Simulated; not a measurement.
**What BiSe (Fm-3m) distorts into**

Wanted: the energy along a soft mode of BiSe (Fm-3m) and the structure at the end.

Calculated with an electronic-structure code; DFT PBEsol, scalar-relativistic, plane waves, PAW; PAW set soft_1.

## (1) Set-up

The structure is cubic, space group Fm-3m (No. 225). Conventional cell: a = 6.061 Å, b = 6.061 Å, c = 6.061 Å, α = 90.00°, β = 90.00°, γ = 90.00°. Nearest to Bi lie 6 Se at 3.03 Å. Nearest to Se lie 6 Bi at 3.03 Å. Farther neighbours and most contacts between anions are not listed.

## (2) Phonons on a q mesh

The cell comes from relaxations at this level that are not shown. Stability and thermal properties need the whole zone. Linear response on a 4×4×4 q mesh gives force constants as far as a supercell of that size would.

input.yaml

```yaml
crystal:
  lattice:
    - [0.0, 3.0302887857, 3.0302887857]
    - [3.0302887857, 0.0, 3.0302887857]
    - [3.0302887857, 3.0302887857, 0.0]
  atoms:
    - { symbol: Bi, position: [0.0, 0.0, 0.0] }
    - { symbol: Se, position: [0.5, 0.5, 0.5] }
kpoints:
  mp_grid: { grid: [12, 12, 12] }
hamiltonian:
  xc: pbesol
  pseudopotentials: { kind: paw, paw: { folder: soft_1 }, xc_functional: pbe }
scf:
  occupations: { method: methfessel_paxton, width: 0.2 }
output:
  eigenvalues: true
phonons:
  method: dfpt
  qmesh: [4, 4, 4]
  temperatures: { t_max: 1000, t_step: 50 }
  qpath:
    path:
      - [[0.0, 0.0, 0.0], [0.5, 0.0, 0.5], [0.625, 0.25, 0.625]]
      - [[0.375, 0.375, 0.75], [0.0, 0.0, 0.0], [0.5, 0.5, 0.5], [0.5, 0.25, 0.75], [0.5, 0.0, 0.5]]
    npoints: 10
```

Command:

```bash
dft run input.yaml --threads 4 --pin off --max-ram 10240MiB --backend cpu --events-out ev --progress --plain --runs-dir out
```

Numbers of over 12 decimals in the logs are rounded to 6 here.

What it wrote:

```text
Engine: dft, aarch64-unknown-linux-gnu
Pseudopotentials: kind: paw
Pseudopotential: Bi, paw, valence charge 15, recommended cutoff 420 eV (normal), soft_1/Bi.paw
Pseudopotential: Se, paw, valence charge 16, recommended cutoff 420 eV (normal), soft_1/Se.paw
Functional definition: PBEsol
  exchange = pbesol_x
  correlation = pbesol_c
Crystal: 2 atoms, lattice volume = 55.652 Å³
Basis set: ecut = 420 eV, 1067 PW (Γ), exchange–correlation on 60×60×60 points (8 copies of the dense FFT grid, shifted against one another)
Bands: 20, of which v1, the nominal top of the filled ones, is band 16 counted from 1 (15 counted from 0)
Symmetry: 48 space group operations
k-points: 72 of 1728
Non-local potential: Bi, projectors of the file, l = 0: 2, l = 1: 2, l = 2: 2, l = 3: 1
Non-local potential: Se, projectors of the file, l = 0: 2, l = 1: 2, l = 2: 3, l = 3: 1
PAW form: soft (Blöchl's): semilocal exchange-correlation on the pseudo side does not see the compensation charge
PAW frozen core: Bi, regenerated for the run's functional, and the local potential with it (the file was generated under x = pbe(κ = 0.804, μ = 0.219515), c = pbe(β = 0.066725))
PAW frozen core: Se, regenerated for the run's functional, and the local potential with it (the file was generated under x = pbe(κ = 0.804, μ = 0.219515), c = pbe(β = 0.066725))
PAW one-centre angular grid: Bi, 590 points (default); XC on 64 Gauss nodes
PAW one-centre angular grid: Se, 590 points (default); XC on 64 Gauss nodes
Initial density: superposition of atomic densities (chi_scale 0.1, normalization cell, long waves kept (reshape's long-wave potential 0.00 eV rms))
Initial wavefunctions: pseudopotential atomic-orbital guess
Functional: x = pbesol(κ = 0.804, μ = 0.123457), c = pbesol(β = 0.046)
SCF iter   1: F=—  HF=-17669.204036 eV  |F-HF|=—  |Δ(HF+E_count)|=         —  Δρ=2.42e-2  dr2=4.57e-1  ethr=3.10e-3  ⟨swp⟩=5.7  Hψ=6682  notcnv=0
preconditioner: auto → Kerker (q_TF=auto, 2.475 Å⁻¹)  [metal: Δε(μ)=0.026 eV  Ē_g=10.418 eV  σ=0.200 eV  W_gap=0.11  n_scr=14 (ndim 8)  ℏωp=16.5 eV  f_vac=0.000  D(μ)=1.15/eV (n_scr^D=8)]
SCF iter   2: F=—  HF=-17669.082461 eV  |F-HF|=—  |Δ(HF+E_count)|=   1.22e-1  S|Δr|=    0.00e0  Δρ=1.28e-2  dr2=9.74e-2  ethr=1.48e-3  ⟨swp⟩=2.0  Hψ=2286  notcnv=0  defer=24
SCF iter   3: F=—  HF=-17669.048693 eV  |F-HF|=—  |Δ(HF+E_count)|=   3.38e-2  S|Δr|=    0.00e0  Δρ=3.55e-3  dr2=4.95e-3  ethr=3.14e-4  ⟨swp⟩=2.1  Hψ=2836  notcnv=0  defer=24
SCF iter   4: F=—  HF=-17669.047193 eV  |F-HF|=—  |Δ(HF+E_count)|=   1.50e-3  S|Δr|=    0.00e0  Δρ=1.22e-3  dr2=1.04e-3  ethr=1.60e-5  ⟨swp⟩=2.0  Hψ=2654  notcnv=0  defer=24
SCF iter   5: F=—  HF=-17669.047165 eV  |F-HF|=—  |Δ(HF+E_count)|=   2.80e-5  S|Δr|=    0.00e0  Δρ=3.60e-4  dr2=9.65e-5  ethr=3.34e-6  ⟨swp⟩=2.6  Hψ=2451  notcnv=0  defer=24
SCF iter   6: F=—  HF=-17669.047174 eV  |F-HF|=—  |Δ(HF+E_count)|=   8.45e-6  S|Δr|=    0.00e0  Δρ=1.19e-4  dr2=1.28e-5  ethr=3.11e-7  ⟨swp⟩=2.1  Hψ=2539  notcnv=0  defer=24
SCF iter   7: F=—  HF=-17669.047179 eV  |F-HF|=—  |Δ(HF+E_count)|=   5.33e-6  S|Δr|=    0.00e0  Δρ=3.04e-5  dr2=6.34e-7  ethr=4.13e-8  ⟨swp⟩=2.7  Hψ=2358  notcnv=0  defer=24
SCF iter   8: F=—  HF=-17669.047173 eV  |F-HF|=—  |Δ(HF+E_count)|=   5.90e-6  S|Δr|=    0.00e0  Δρ=3.95e-6  dr2=1.14e-8  ethr=2.04e-9  ⟨swp⟩=2.0  Hψ=1796  notcnv=0  defer=24
SCF iter   9: F=—  HF=-17669.047173 eV  |F-HF|=—  |Δ(HF+E_count)|=  1.13e-10  S|Δr|=    0.00e0  Δρ=5.88e-7  dr2=1.54e-10  ethr=3.68e-11  ⟨swp⟩=2.0  Hψ=2557  notcnv=0  defer=24
SCF iter  10: F=-17669.047173 eV  HF=-17669.047173 eV  |F-HF|=7.28e-12  |Δ(HF+E_count)|=  6.91e-11  S|Δr|=    0.00e0  Δρ=7.57e-8  dr2=2.36e-12  ethr=1.00e-12  ⟨swp⟩=5.9  Hψ=7590  notcnv=0
SCF 1 converged in 10 iterations: F = -17669.047173 eV  dr2 = 2.36e-12
  greatest PAW one-centre occupation: 1.000 electrons in one spin orbital (limit 2), on the Se atom at site 1 (counted from 0), in its partial waves of l = 2
phonons: the bands overlap, so this run is a metal and interpolates without the dipole-dipole term. If the crystal is really an insulator or semiconductor, its LO-TO splitting is missing
NSCF: frozen V_eff on 72 k-points
WARN: eigensolver did not converge in 11 slots of this pass, the one above among them; of largest residual over every band (k=40): 1 band(s) unlocked (lowest unlocked band 19, counted from 0; max residual 2.79e-3 eV among the unlocked bands, 2.79e-3 eV over every band); of lowest unlocked band (k=27): band 19
NSCF: frozen V_eff on 163 k-points
DFPT response loops at q = (0, 0, 0) (fractional): preconditioner auto → Kerker (q_TF=auto, 2.475 Å⁻¹) (partly filled bands, converged f_vac=0.003); β = 1.00, the filter's whole step (`scf.mixing.beta` (0.50) is not read by the response loops under this deck's `scf.mixing.preconditioner`; to damp them name `kerker` or `kerker_dos`, under which they read `scf.mixing.beta`, and type it under 1.00, their step now; both keys bind the ground state too); Broyden in place of MSR1
NSCF: frozen V_eff on 1872 k-points
DFPT response loops at q = (0, 0, 0.25) (fractional): mixed as the last ones told, above
NSCF: frozen V_eff on 952 k-points
DFPT response loops at q = (0, 0, -0.5) (fractional): mixed as the last ones told, above
NSCF: frozen V_eff on 1020 k-points
DFPT response loops at q = (0, 0.25, 0.25) (fractional): mixed as the last ones told, above
NSCF: frozen V_eff on 3456 k-points
DFPT response loops at q = (0, 0.25, -0.5) (fractional): mixed as the last ones told, above
NSCF: frozen V_eff on 1872 k-points
DFPT response loops at q = (0, 0.25, -0.25) (fractional): mixed as the last ones told, above
NSCF: frozen V_eff on 560 k-points
DFPT response loops at q = (0, -0.5, -0.5) (fractional): mixed as the last ones told, above
NSCF: frozen V_eff on 1020 k-points
DFPT response loops at q = (0.25, -0.5, -0.25) (fractional): mixed as the last ones told, above
SCF converged after 10 iterations
Stability not checked: this state was not tested for a lower state beside it, because cold or Methfessel-Paxton smearing, or corrected tetrahedra, fill the levels in a way that the test cannot read (fill_not_monotonic; see scf.lower_state_search)
Free energy (F): -17669.047173 eV
Harris-Foulkes:  -17669.047173 eV  (|F-HF|=7.28e-12)
Internal energy: -17669.048600 eV  (E = F + TS)
E sigma→0 (E₀):  -17669.047530 eV
Entropy (-TS):   0.001427 eV (0.713 meV/atom)
Fermi energy:    10.389057 eV
--- Per-component energies (eV) ---
  E_band       = -467.083131
  E_kinetic    = 362.934736
  E_local      = -3857.159228  (includes V_loc(G=0)·N_el)
  E_nonlocal   = 58.510143
  E_hartree    = 1836.834920
  E_xc         = -235.385093
  E_vxc        = -221.640835  (∫ρ·V_xc dr)
  E_paw        = -12594.618942  (= ΣΔE_a)
  E_vpaw       = -483.397628  (= ΣTr[D̂ρ^β])
  E_aug_tail   = -0.000101  (compensation charges beyond the density's cutoff)
  E_ewald      = -3241.263282
  E_core_change = 1.098246  (= ΣΔE_core)
  E_smearing   = 0.001427  (= −TS)
  E_closure    = -0.000000  (closes the sum)
  Σ components = -17669.047173   (vs F -17669.047173, Δ=0.00e0)
--- Band table (eV; the first three rows and the last of 72) ---
  k-point 0: bands = [... 12 lower, 7.3056, 7.3056, 7.3056, 13.0267, 13.0267, 13.0267, 15.6152, 15.6152]
  k-point 1: bands = [... 12 lower, 7.3251, 7.3251, 7.3886, 12.5721, 12.7300, 12.7300, 15.4751, 15.7667]
  k-point 2: bands = [... 12 lower, 7.3853, 7.3853, 7.5980, 11.6770, 12.0656, 12.0656, 15.3828, 16.1858]
  k-point 71: bands = [... 12 lower, 4.7424, 4.7424, 8.3262, 10.2556, 14.0367, 14.0367, 16.4399, 16.4399]
--- Phonons (Γ-DFPT): 2 representative perturbations + reference (Σ response iterations 6) ---
  ASR residual: 4.951e-5 → 0.000e0 eV/Å²; symmetrization residual: 1.410e-5 eV/Å²
  ASR residual per site (eV/Å²): 3.60e-5 4.95e-5
  Γ frequencies (cm⁻¹): 0.00 0.00 0.00 107.48 107.48 107.48
--- Phonons (arbitrary-q DFPT): 8 irreducible q on the 4×4×4 mesh ---
  q = [0.0000, 0.0000, 0.0000] (star 1, of the zone-centre solve; hermiticity 1.16e-5, symmetrization 6.93e-12): -0.00 -0.00 0.00 107.48 107.48 107.48
  q = [0.0000, 0.0000, 0.2500] (star 8, 2 solved perturbations on 936 of 1728 k-point pairs; hermiticity 1.78e-5, symmetrization 1.40e-11): 44.27 44.27 58.27 84.93 84.93 106.30
  q = [0.0000, 0.0000, -0.5000] (star 4, 2 solved perturbations on 476 of 1728 k-point pairs; hermiticity 3.33e-13, symmetrization 4.32e-12): 64.28 64.28 93.03 116.37 116.37 133.69
  q = [0.0000, 0.2500, 0.2500] (star 6, 4 solved perturbations in 1608 linear systems a pass and spin channel, the states on 510 of 1728 k-point pairs; hermiticity 1.10e-5, symmetrization 6.81e-13): -15.99 -15.99 77.44 86.27 86.27 123.97
  q = [0.0000, 0.2500, -0.5000] (star 24, 4 solved perturbations in 5328 linear systems a pass and spin channel, the states on 1728 of 1728 k-point pairs; hermiticity 2.05e-5, symmetrization 4.08e-12): 51.20 55.57 67.72 89.98 93.15 103.01
  q = [0.0000, 0.2500, -0.2500] (star 12, 4 solved perturbations in 2892 linear systems a pass and spin channel, the states on 936 of 1728 k-point pairs; hermiticity 9.24e-6, symmetrization 3.76e-13): -35.16 65.06 68.72 86.25 115.21 127.92
  q = [0.0000, -0.5000, -0.5000] (star 3, 4 solved perturbations in 886 linear systems a pass and spin channel, the states on 280 of 1728 k-point pairs; hermiticity 1.42e-5, symmetrization 2.39e-12): -43.63 -43.63 28.39 65.41 65.41 74.06
  q = [0.2500, -0.5000, -0.2500] (star 6, 4 solved perturbations in 1544 linear systems a pass and spin channel, the states on 510 of 1728 k-point pairs; hermiticity 4.53e-6, symmetrization 2.92e-12): -14.95 -14.95 70.04 70.04 77.29 118.76
  sum rule: each row above includes the acoustic sum rule's correction from the zone centre's row sums; it moved no ω² by more than (0.41 cm⁻¹)²
  mesh force constants: q→R imaginary residual 2.26e-18; ASR residual 4.951e-5 → 0.000e0 eV/Å²; symmetrization residual 4.441e-15 eV/Å²
  interpolated dispersion: 62 rows × 6 modes
  density of states and harmonic sums: on the 20×20×20 q-mesh, interpolated from the force constants of a 4×4×4 supercell (no non-analytic term)
  largest difference from the sums on the solved wave vectors: F 9.34e-2 eV, S 1.16e-4 and C_V 2.42e-5 eV/K
  zero-point energy: 0.026807 eV/cell   skipped modes (ω ≤ 0): 139, of them read as no rigid motion or as one in doubt: 136 (4.373e-1 modes/cell left out, lowest -43.63 cm⁻¹)   left out of the sums: 7.29e-2 of the cell's modes: C_V's classical limit lies that fraction below 3 k_B per atom; for a crystal, a wire or a layer, F and S can be off by more, and a phonons.interpolated_qmesh denser along its periods is the remedy for the sampling
```

Elapsed: 5.8 min, on 4 threads of Arm Neoverse V2, shared host; peak memory 4.2 GiB; 22 min of CPU time.

In the SCF lines HF is the Harris–Foulkes energy and dr2 the Hartree energy of the density residual, in eV; the loop may stop once dr2 is under the threshold and the program's other checks hold. Hψ counts applications of the Hamiltonian.

Numbers from this step:

```
volume per atom                                         : 27.83 Å³
gap on the k-mesh                                       : 0 eV
sum-rule residual before enforcement                    : 4.95e-5 eV/Å²
lowest frequency on the path                            : -43.63 cm⁻¹
point group                                             : m-3m
highest frequency on the path or at a solved wavevector : 133.7 cm⁻¹
highest optical mode at the zone centre (no LO-TO term) : 107.5 cm⁻¹
lowest optical zone-centre mode                         : 107.5 cm⁻¹
lowest mode on the q mesh (acoustic modes at Γ apart)   : -43.63 cm⁻¹
```

Frequencies (cm⁻¹) solved at each irreducible wavevector; negative means imaginary. Frequencies by wavevector, by row:

```
q in reciprocal lattice units  star  mode 1  mode 2  mode 3  mode 4  mode 5  mode 6
                        0 0 0     1       0       0       0   107.5   107.5   107.5
                     0 0 0.25     8    44.3    44.3    58.3    84.9    84.9   106.3
                     0 0 -0.5     4    64.3    64.3      93   116.4   116.4   133.7
                  0 0.25 0.25     6     -16     -16    77.4    86.3    86.3     124
                  0 0.25 -0.5    24    51.2    55.6    67.7      90    93.2     103
                 0 0.25 -0.25    12   -35.2    65.1    68.7    86.2   115.2   127.9
                  0 -0.5 -0.5     3   -43.6   -43.6    28.4    65.4    65.4    74.1
              0.25 -0.5 -0.25     6   -14.9   -14.9      70      70    77.3   118.8
```

Interpolated from a 4×4×4 q mesh. Phonon branches along the path, in cm⁻¹:

```
    point  branch 1  branch 2  branch 3  branch 4  branch 5  branch 6
        Γ         0         0         0       108       108       108
  halfway       -16       -16        77        86        86       124
        X       -44       -44        28        65        65        74
  halfway        12        20        22        66        71        73
        U       -13        56        66        72        82        94
jump to K       -13        56        66        72        82        94
  halfway       -36        59        68        77       104       120
        Γ         0         0         0       108       108       108
  halfway        44        44        58        85        85       106
        L        64        64        93       116       116       134
  halfway        57        59        76        94        95       127
        W       -15       -15        70        70        77       119
  halfway       -34        18        60        64        73        86
        X       -44       -44        28        65        65        74
```

The phonon branches as a text plot (rows in cm⁻¹):

```
    130 |                    **                 *******
    123 |    ****           *  **              *       ***
    115 |   *               **** *            * ****      **
    108 |***     *         *      ********  ** *    **      *
    100 |  *               *    **  **   ***  *      *
     93 |   *             *       ***     *     ****  *      *
     86 |    **** **     ** ****  **       *** *    *  **
     78 |      ***  *   ** *    *             *      ** ****  *
     71 |    **   ** *************           *         **********
     64 |           **** ******* *             *******      *****
     56 |   *            **     *           * *      ***
     49 |           *   *        ***       * *          *     *
     41 |  *            *         **        *
     34 |                           *     **
     27 |            **             *     *                    **
     19 | *            **            *   *                    *
     12 |              *             *  **               *  **
      4 |                               *
     -3 |*               *            **
    -10 | *               *          *                     *
    -18 |  *******                  *                     **
    -25 |                  *      **                        *  *
    -33 |         **        *** **                           *
    -40 |           ***        *                              ***
         Γ           X  U|K            Γ         L        W     X
```

Symmetry leaves 8 wavevectors to solve. The lowest mode among them, the acoustic zeros apart, lies at q = (0, -0.5, -0.5) and is imaginary, 43.6i cm⁻¹, so the energy falls along it.

## (3) The mode frozen in, largest atomic shift 0 Å

The mode followed lies at q = (0, -0.5, -0.5) with frequency 43.6i cm⁻¹ and is 2-fold degenerate, the softest among the wavevectors solved. At small amplitude the distorted cell has space group no. 11 by a symmetry search on the positions. The undistorted cell that holds it gives the zero of energy on the same k mesh.

System of this step: BiSe. The structure is cubic, space group Fm-3m (No. 225). The conventional cell has a = 6.061 Å, b = 6.061 Å, c = 6.061 Å, α = 90.00°, β = 90.00°, γ = 90.00°. Nearest to Bi lie 6 Se at 3.03 Å. Nearest to Se lie 6 Bi at 3.03 Å. Farther neighbours and most contacts between anions are not listed.

input.yaml, the sections that differ from step 2:

```yaml
crystal:
  lattice:
    - [0.0, -3.0302887857, -3.0302887857]
    - [0.0, 3.0302887857, -3.0302887857]
    - [6.0605775713, 0.0, 0.0]
  atoms:
    - { symbol: Bi, position: [0.5, 0.5, 0.5] }
    - { symbol: Bi, position: [0.0, 0.0, 0.0] }
    - { symbol: Se, position: [0.5, 0.5, 0.0] }
    - { symbol: Se, position: [0.0, 0.0, 0.5] }
kpoints:
  mp_grid: { grid: [10, 10, 8] }
output:
  forces: true
  stress: true
  eigenvalues: true
# hamiltonian, scf: as in step 2
# phonons: removed
```

What it wrote:

```text
[...]
Crystal: 4 atoms, lattice volume = 111.304 Å³
Basis set: ecut = 420 eV, 2173 PW (Γ), exchange–correlation on 60×60×90 points (8 copies of the dense FFT grid, shifted against one another)
Bands: 38, of which v1, the nominal top of the filled ones, is band 31 counted from 1 (30 counted from 0)
Symmetry: 32 space group operations
[...]
k-points: 105 of 800
[...]
k-point 0: bands = [... 27 lower, 7.3042, 7.3071, 7.3071, 12.7497, 13.0269, 13.0279, 13.0279, 14.1932, ... 3 higher]
  k-point 1: bands = [... 27 lower, 7.2367, 7.2367, 7.5321, 12.3150, 12.8053, 13.0176, 13.0176, 14.1121, ... 3 higher]
  k-point 2: bands = [... 27 lower, 7.0437, 7.0437, 8.0811, 11.0083, 12.9719, 13.0353, 13.0353, 13.5814, ... 3 higher]
  k-point 104: bands = [... 27 lower, 4.7437, 8.3252, 8.3252, 10.2556, 10.2556, 14.0376, 14.0376, 14.0376, ... 3 higher]
[key lines of the parts left out:]
SCF converged after 8 iterations
Free energy (F): -35338.083261 eV
Fermi energy:    10.427312 eV
P = ⅓ Tr σ = 0.0036 GPa (0.036 kbar)
```

Wall time 5.3 s (4 threads); peak memory 0.62 GiB; 20 s of CPU time.

This step gave:

```yaml
pressure: 0.003593 GPa
energy_from_the_undistorted_cell: 0 meV/atom
```

The run ends at a pressure of 0.00 GPa.

## (4) The mode frozen in, largest atomic shift 0.14 Å

The atoms are moved along the unstable eigenvector, the largest shift by 0.14 Å, with the cell fixed.

input.yaml, the sections that differ from step 3:

```yaml
crystal:
  lattice:
    - [0.0, -3.0302887857, -3.0302887857]
    - [0.0, 3.0302887857, -3.0302887857]
    - [6.0605775713, 0.0, 0.0]
  atoms:
    - { symbol: Bi, position: [0.4928270035, 0.4968213057, 0.5] }
    - { symbol: Bi, position: [0.0071729965, 0.0031786943, 0.0] }
    - { symbol: Se, position: [0.5298672012, 0.5132355705, 0.0] }
    - { symbol: Se, position: [-0.0298672012, -0.0132355705, 0.5] }
output:
  forces: true
  stress: true
  eigenvalues: true
  write_density: true
  write_potential: true
  elf: true
  volumetric_format: npy
# kpoints, hamiltonian, scf: as in step 3
```

What it wrote:

```text
[...]
Crystal: 4 atoms, lattice volume = 111.304 Å³
Basis set: ecut = 420 eV, 2173 PW (Γ), exchange–correlation on 60×60×90 points (8 copies of the dense FFT grid, shifted against one another)
Bands: 38, of which v1, the nominal top of the filled ones, is band 31 counted from 1 (30 counted from 0)
Symmetry: 4 space group operations
[...]
k-points: 260 of 800
[...]
k-point 0: bands = [... 27 lower, 7.2863, 7.3000, 7.3559, 12.5609, 12.9817, 13.0608, 13.2484, 13.9629, ... 3 higher]
  k-point 1: bands = [... 27 lower, 7.2147, 7.2319, 7.5836, 12.2779, 12.5746, 13.0450, 13.2713, 13.8740, ... 3 higher]
  k-point 2: bands = [... 27 lower, 7.0190, 7.0448, 8.1214, 10.9936, 12.6266, 13.0268, 13.3583, 13.6260, ... 3 higher]
  k-point 259: bands = [... 27 lower, 4.7489, 8.3158, 8.3158, 10.2706, 10.2706, 14.0483, 14.0483, 14.0890, ... 3 higher]
[key lines of the parts left out:]
SCF converged after 8 iterations
Free energy (F): -35338.090094 eV
Fermi energy:    10.446668 eV
P = ⅓ Tr σ = 0.1272 GPa (1.272 kbar)
```

Elapsed: 17 s, on 4 threads; peak memory 0.96 GiB; 67 s of CPU time.

This step gave:

```
pressure                         : 0.1272 GPa
energy from the undistorted cell : -1.691 meV/atom
```

The energy, extrapolated to zero smearing, is -1.69 meV/atom against the undistorted cell.

The run ends at a pressure of 0.13 GPa, with forces up to 0.093 eV/Å.

(Continued in part 2 of 3.)

[Logs are printed without paths, hosts, clocks, repeated set-up lines and the standing remarks that a program may print on its own settings, such as how far it seeks lower states.]

[Hosts, paths, dates, database ids (printed as entryN), source tags and the programs' standing remarks are cut or masked in the printed files.]
